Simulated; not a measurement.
## SrO: converging an optical spectrum

Which mesh, basis and number of bands does the spectrum of SrO need?

Method: DFT, PBE, plane-wave PAW, default files, scalar-relativistic, independent-particle optical response without local fields.

The database entry behind the starting cell differs from later determinations by our own check (about 0.5 % short), so it need not match the best structure at ambient conditions.

### 1. Set-up

The structure is cubic, space group Fm-3m (No. 225). Conventional cell: a = 5.133 Å, b = 5.133 Å, c = 5.133 Å, α = 90.00°, β = 90.00°, γ = 90.00°. Nearest to Sr lie 6 O at 2.57 Å. Nearest to O lie 6 Sr at 2.57 Å. Farther neighbours and most contacts between anions are not listed.

### 2. Ground state and bands

First the ground state: is it a metal or has it a gap?

Contents of input.yaml:

```yaml
crystal:
  lattice:
    - [0.0, 2.5663, 2.5663]
    - [2.5663, 0.0, 2.5663]
    - [2.5663, 2.5663, 0.0]
  atoms:
    - { symbol: Sr, position: [0.5, 0.5, 0.5] }
    - { symbol: O, position: [0.0, 0.0, 0.0] }
kpoints:
  mp_grid: { grid: [8, 8, 8] }
  band_path:
    path:
      - [[0.0, 0.0, 0.0], [0.5, 0.0, 0.5], [0.5, 0.25, 0.75], [0.375, 0.375, 0.75], [0.0, 0.0, 0.0], [0.5, 0.5, 0.5], [0.625, 0.25, 0.625], [0.5, 0.25, 0.75], [0.5, 0.5, 0.5], [0.375, 0.375, 0.75]]
      - [[0.625, 0.25, 0.625], [0.5, 0.0, 0.5]]
    npoints: 5
scf:
  occupations: { method: fermi_dirac, width: 0.05 }
  n_extra_bands: 6
hamiltonian:
  xc: pbe
  pseudopotentials: { kind: paw }
output:
  forces: true
  stress: true
  populations: true
  write_bands: true
```

The run is started by

```
$ dft run input.yaml --threads 4 --pin off --max-ram 8192MiB --backend cpu --events-out ev --progress --plain --runs-dir out
```

Log:

```text
[...]
Crystal: 2 atoms, lattice volume = 33.803 Å³
Basis set: ecut = 420 eV, 645 PW (Γ), exchange–correlation on 50×50×50 points (8 copies of the dense FFT grid, shifted against one another)
Bands: 14, of which v1, the nominal top of the filled ones, is band 8 counted from 1 (7 counted from 0)
[...]
Space group: Fm-3m (ITA 225), of the structure as read, at distance tolerance 3.2e-5 Å
k-points: 29 of 512
[...]
preconditioner: auto → none  [insulator: Δε(μ)=3.301 eV  Ē_g=17.448 eV  σ=0.050 eV  W_gap=1.00  n_scr=8 (ndim 8)  ℏωp=23.9 eV  f_vac=0.000  D(μ)=0.00/eV (n_scr^D=0)  ε∞_Penn≈2.9]
[...]
SCF 1 converged in 6 iterations: F = -4114.616245 eV  dr2 = 1.20e-8
[...]
SCF converged after 6 iterations
Free energy (F): -4114.616245 eV
[...]
Fermi energy:    9.686131 eV
[...]
```

Elapsed: 0.49 s, on 4 threads of Arm Neoverse V2, shared host; peak memory 0.27 GiB; 1.4 s of CPU time.

There is a gap, 3.31 eV on the path, so no carriers' term is needed. The cell is left with a pressure of 3.3 GPa, as it stands unrelaxed at this level.

### 3. Spectrum

With the density converged, the vertical transitions are summed over the zone.

input.yaml, the sections that differ from step 2:

```yaml
kpoints:
  mp_grid: { grid: [8, 8, 8] }
scf:
  occupations: { method: fixed }
output:
  optics:
    e_range: [0, 15]
    de: 0.05
    sigma: 0.15
    nscf_kmesh: { grid: [12, 12, 12] }
    bands: { spectra_wanted_up_to: 15 }
# crystal, hamiltonian: as in step 2
```

Log:

```text
[...]
Crystal: 2 atoms, lattice volume = 33.803 Å³
Basis set: ecut = 420 eV, 645 PW (Γ)
Bands: 12, of which v1, the nominal top of the filled ones, is band 8 counted from 1 (7 counted from 0)
[...]
k-points: 29 of 512
[...]
SCF 1 converged in 9 iterations: F = -4114.616259 eV  dr2 = 5.97e-12
[...]
SCF converged after 9 iterations
Free energy (F): -4114.616259 eV
[...]
Fermi energy:    7.997521 eV
[...]
(head of the table of spectra)
# eps_inf(xx yy zz) = 3.946420 3.946420 3.946420
# eps_inf_bands = all
# eps_inf_summed_bands(xx yy zz) = 3.888891 3.888891 3.888891
# eps_inf_completed(xx yy zz) = 3.946420 3.946420 3.946420
# k_sum = mesh_cells
# eps2_relative_error = 0.0016
# eps_inf_relative_error = 0.0040
# f_sum_n_eff(xx yy zz) = 11.697832 11.697832 11.697832 of n_electrons = 16.000000
# f_sum_n_eff_momentum_only(xx yy zz) = 12.633801 12.633801 12.633801
# n_bands = 22
# n_bands_set_by = photon_energy
# valid_up_to_ev = 23.649342
# evaluated_top_ev = 61.100000
# all_electron_strengths = true
# band_completion = completed
# lanczos_steps = 7
# wanted_up_to_ev = 15.000000
# change_inside_cells = 0.0004 (estimated)
```

Elapsed: 3 s, on 4 threads; peak memory 0.51 GiB.

The Im ε, any direction has structure finer than the step of the table below, so its rows give means over 0.5 eV, whole bins alone (the curve runs from 0 to 15 eV). Peaks (eV: height): 7.50: 3.93, 9.35: 6.15, 13.45: 2.15.

Table of Im ε, any direction by photon energy; means over each step:

```csv
photon energy (eV),"Im ε, any direction"
2.5,0
3.0,0.00412
3.5,0.548
4.0,1.28
4.5,1.86
5.0,2.17
5.5,2.45
6.0,2.77
6.5,2.90
7.0,3.22
7.5,3.82
8.0,3.80
8.5,2.97
9.0,3.74
9.5,5.45
10.0,3.72
10.5,3.33
11.0,2.46
11.5,1.78
12.0,1.19
12.5,0.679
13.0,0.596
13.5,1.83
14.0,1.37
14.5,1.26
```

### 4. K-mesh of the sum at mesh points

A plain sum over mesh points converges slowly, because sharp features of the joint density of states are sampled at few places.

Edit input.yaml of step 3 so:

```diff
@@ -20,3 +20,4 @@
     sigma: 0.15
-    nscf_kmesh: { grid: [12, 12, 12] }
+    nscf_kmesh: { grid: [5, 5, 5] }
+    kdotp_interpolation: "off"
     bands: { spectra_wanted_up_to: 15 }
```

The other runs of the series differ from it in this setting alone.

```csv
k-mesh of the sum at mesh points,"electronic dielectric constant ε∞, mean over x, y and z (by symmetry where fewer were run)",against the last (%),curve against the last (%),time,memory (GiB)
5×5×5,3.986,+1.01,51.5,1.1 s,0.26
6×6×6,3.959,+0.32,40.3,1.2 s,0.27
8×8×8,3.948,+0.03,24.4,1.4 s,0.28
11×11×11,3.946,+0.00,10.8,1.8 s,0.3
15×15×15,3.946,+0.00,4.3,2.8 s,0.35
20×20×20,3.946,+0.00,0.0,4.8 s,0.46
```

The curve's departure is the area between Im ε of a run and of the last, over the area under the last, as far as both reach. Times are for 4 threads of Arm Neoverse V2, shared host.

The Im ε has structure finer than the step of the table below, so its rows give means over 0.5 eV, whole bins alone (the curve runs from 0 to 15 eV). Peaks (eV: height): 5×5×5 5.65: 6.20, 6.50: 4.44, 7.00: 4.08, 7.65: 7.00, 9.10: 10.9, 10.10: 6.58, 11.05: 5.29; 11×11×11 4.50: 2.49, 5.35: 2.94, 6.25: 3.58, 7.60: 4.17, 9.45: 6.81, 13.45: 2.44; 20×20×20 7.45: 4.10, 9.35: 6.18, 13.45: 2.14.

The runs together. The Im ε by photon energy; means over each step:

```csv
photon energy (eV),5×5×5,11×11×11,20×20×20
2.5,0,0,0
3.0,0.00136,0.00944,0.00431
3.5,1.74,0.481,0.542
4.0,1.02,1.25,1.28
4.5,0.649,1.99,1.83
5.0,1.95,2.12,2.17
5.5,4.23,2.32,2.49
6.0,2.26,2.99,2.79
6.5,2.72,2.65,2.88
7.0,2.32,3.44,3.22
7.5,5.16,3.79,3.81
8.0,3.14,3.80,3.83
8.5,1.96,2.87,2.97
9.0,6.95,3.80,3.73
9.5,2.63,5.64,5.45
10.0,4.57,3.53,3.72
10.5,1.86,3.40,3.31
11.0,4.09,2.39,2.48
11.5,2.29,1.73,1.78
12.0,0.433,1.28,1.18
12.5,0.742,0.735,0.686
13.0,0.122,0.494,0.595
13.5,2.29,1.89,1.83
14.0,0.967,1.38,1.37
14.5,1.87,1.27,1.26
```

From 6×6×6 on, the result stays within 1 % of the last run, at 25 % of its time. The whole curve is within 5 % from 15×15×15 on.

### 5. K-mesh with k·p interpolation

Interpolation inside the mesh's cells should converge on much coarser meshes.

Edit input.yaml of step 4 so:

```diff
@@ -20,4 +20,3 @@
     sigma: 0.15
-    nscf_kmesh: { grid: [5, 5, 5] }
-    kdotp_interpolation: "off"
+    nscf_kmesh: { grid: [4, 4, 4] }
     bands: { spectra_wanted_up_to: 15 }
```

The other runs of the series differ from it in this setting alone.

```csv
k-mesh with k·p interpolation,"electronic dielectric constant ε∞, mean over x, y and z (by symmetry where fewer were run)",against the last (%),main peak (eV),curve against the last (%),time,memory (GiB)
4×4×4,3.949,+0.06,9.36,0.4,1.3 s,0.39
6×6×6,3.946,-0.00,9.36,0.1,1.7 s,0.41
8×8×8,3.946,+0.00,9.36,0.0,2.2 s,0.43
12×12×12,3.946,+0.00,9.36,0.1,3 s,0.51
16×16×16,3.946,+0.00,9.36,0.0,5 s,0.61
```

Times are for 4 threads of Arm Neoverse V2, shared host.

The Im ε has structure finer than the step of the table below, so its rows give means over 0.5 eV, whole bins alone (the curve runs from 0 to 15 eV). Peaks (eV: height): 4×4×4 7.50: 3.93, 9.35: 6.12, 13.45: 2.16; 8×8×8 = 16×16×16 7.50: 3.93, 9.35: 6.15, 13.45: 2.15.

The runs together. Table of Im ε by photon energy; means over each step:

```csv
photon energy (eV),4×4×4,8×8×8 = 16×16×16
2.5,0,0
3.0,0.00417,0.00416
3.5,0.548,0.547
4.0,1.29,1.28
4.5,1.86,1.86
5.0,2.19,2.17
5.5,2.43,2.45
6.0,2.77,2.78
6.5,2.91,2.90
7.0,3.22,3.22
7.5,3.82,3.82
8.0,3.80,3.80
8.5,2.96,2.97
9.0,3.74,3.74
9.5,5.45,5.45
10.0,3.71,3.72
10.5,3.33,3.33
11.0,2.46,2.46
11.5,1.78,1.78
12.0,1.19,1.19
12.5,0.682,0.679
13.0,0.600,0.595
13.5,1.83,1.83
14.0,1.36,1.37
14.5,1.26,1.26
```

Even the cheapest run, 4×4×4, lies within 1 % of the last. The whole curve is within 5 % from 4×4×4 on.

### 6. Number of bands

Each empty band adds transitions at higher energy and a little to the static response.

Edit input.yaml of step 5 so:

```diff
@@ -20,3 +20,3 @@
     sigma: 0.15
-    nscf_kmesh: { grid: [4, 4, 4] }
-    bands: { spectra_wanted_up_to: 15 }
+    nscf_kmesh: { grid: [12, 12, 12] }
+    bands: { spectra_wanted_up_to: 6 }
```

The other runs of the series differ from it in this setting alone.

```csv
number of bands,ε∞ from the summed bands alone,against the last (%),time,memory (GiB)
14 bands,3.614,-8.22,2.8 s,0.44
17 bands,3.81,-3.26,2.9 s,0.48
22 bands,3.889,-1.25,3 s,0.51
31 bands,3.918,-0.50,3.3 s,0.56
52 bands,3.938,+0.00,4.2 s,0.64
```

Times are for 4 threads of Arm Neoverse V2, shared host.

The runs together. Table of Im ε, 14 bands = 22 bands = 52 bands by photon energy; read off at these points:

```csv
photon energy (eV),"Im ε, 14 bands = 22 bands = 52 bands"
3.00,3.9e-5
3.25,0.0407
3.50,0.579
3.75,1.01
4.00,1.25
4.25,1.63
4.50,1.87
4.75,2.03
5.00,2.17
5.25,2.31
5.50,2.45
5.75,2.61
6.00,2.82
6.25,2.82
6.50,2.89
6.75,3.03
7.00,3.20
7.25,3.54
7.50,3.93
```

From 31 bands on, the result stays within 1 % of the last run, at 79 % of its time. With the program's estimate for the higher bands added, the runs give 3.946 to 3.950, so the estimate removes most of this error.

### 7. Basis size

The basis has to describe filled and empty states alike.

Edit input.yaml of step 6 so:

```diff
@@ -15,2 +15,4 @@
   pseudopotentials: { kind: paw }
+basis:
+  ecutwfc: 230.0
 output:
@@ -21,2 +23,2 @@
     nscf_kmesh: { grid: [12, 12, 12] }
-    bands: { spectra_wanted_up_to: 6 }
+    bands: { spectra_wanted_up_to: 15 }
```

The other runs of the series differ from it in this setting alone.

```csv
basis size,"electronic dielectric constant ε∞, mean over x, y and z (by symmetry where fewer were run)",against the last (%),main peak (eV),curve against the last (%),time,memory (GiB)
230 eV,3.901,-1.15,9.37,4.1,2.3 s,0.48
290 eV,3.949,+0.07,9.36,1.0,2.4 s,0.49
360 eV,3.945,-0.02,9.36,0.2,2.8 s,0.5
420 eV,3.946,+0.00,9.36,0.0,3 s,0.51
520 eV,3.946,-0.00,9.36,0.0,3.8 s,0.53
670 eV,3.946,+0.00,9.36,0.0,5.3 s,0.56
```

Times are for 4 threads of Arm Neoverse V2, shared host.

From 290 eV on, the result stays within 1 % of the last run, at 46 % of its time. The whole curve is within 5 % from 230 eV on.

### 8. K-mesh of the static perturbation run

This series holds local fields and the functional's kernel, unlike the sums above. Perturbation theory needs no empty bands, but the field response converges with the mesh more slowly than the energy.

input.yaml, the sections that differ from step 7:

```yaml
kpoints:
  mp_grid: { grid: [4, 4, 4] }
dielectric:
  field_mesh: kpoints
# crystal, scf, hamiltonian: as in step 7
# basis: removed
# output: removed
```

The other runs of the series differ from it in this setting alone.

```csv
k-mesh of the static perturbation run,"electronic dielectric constant ε∞, mean over x, y and z (by symmetry where fewer were run)",against the last (%),time,memory (GiB)
4×4×4,3.742,-1.53,0.68 s,0.29
6×6×6,3.792,-0.21,0.99 s,0.3
8×8×8,3.799,-0.02,1.6 s,0.33
10×10×10,3.8,+0.00,2.7 s,0.38
```

Times are for 4 threads of Arm Neoverse V2, shared host.

From 6×6×6 on, the result stays within 1 % of the last run, at 37 % of its time.

### 9. Results

```json
{
  "k-mesh of the sum at mesh points": "6×6×6 (3.959, 1.2 s)",
  "k-mesh with k·p interpolation": "4×4×4 (3.949, 1.3 s)",
  "number of bands": "31 bands (3.918, 3.3 s)",
  "basis size": "290 eV (3.949, 2.4 s)",
  "k-mesh of the static perturbation run": "6×6×6 (3.792, 0.99 s)"
}
```

**Reading.** Settings that hold the static response within 1 %: number of bands (summed bands alone): 31 bands; k-mesh of the static perturbation run: 6×6×6; basis size: 290 eV; k-mesh of the sum at mesh points: 6×6×6; k-mesh with k·p interpolation: 4×4×4. The static response is most sensitive to the number of bands (summed bands alone), where the cheapest run is off by 8.2 %. For the whole curve within 5 %: k-mesh of the sum at mesh points: 15×15×15; k-mesh with k·p interpolation: 4×4×4; basis size: 230 eV. Converging each setting alone doesn't prove that they hold together. Convergence concerns the numerics only. In the base spectrum excitons and phonon-assisted transitions are missing, and so are local fields; PBE gaps are as a rule too small, which pulls the onset down and ε∞ up. In the base run ε includes the program's bounded estimate of what the bands above those summed add.

[Logs are printed without paths, hosts, clocks, repeated set-up lines and the standing remarks that a program may print on its own settings, such as how far it seeks lower states.]

[Hosts, paths, dates, database ids (printed as entryN), source tags and the programs' standing remarks are cut or masked in the printed files.]
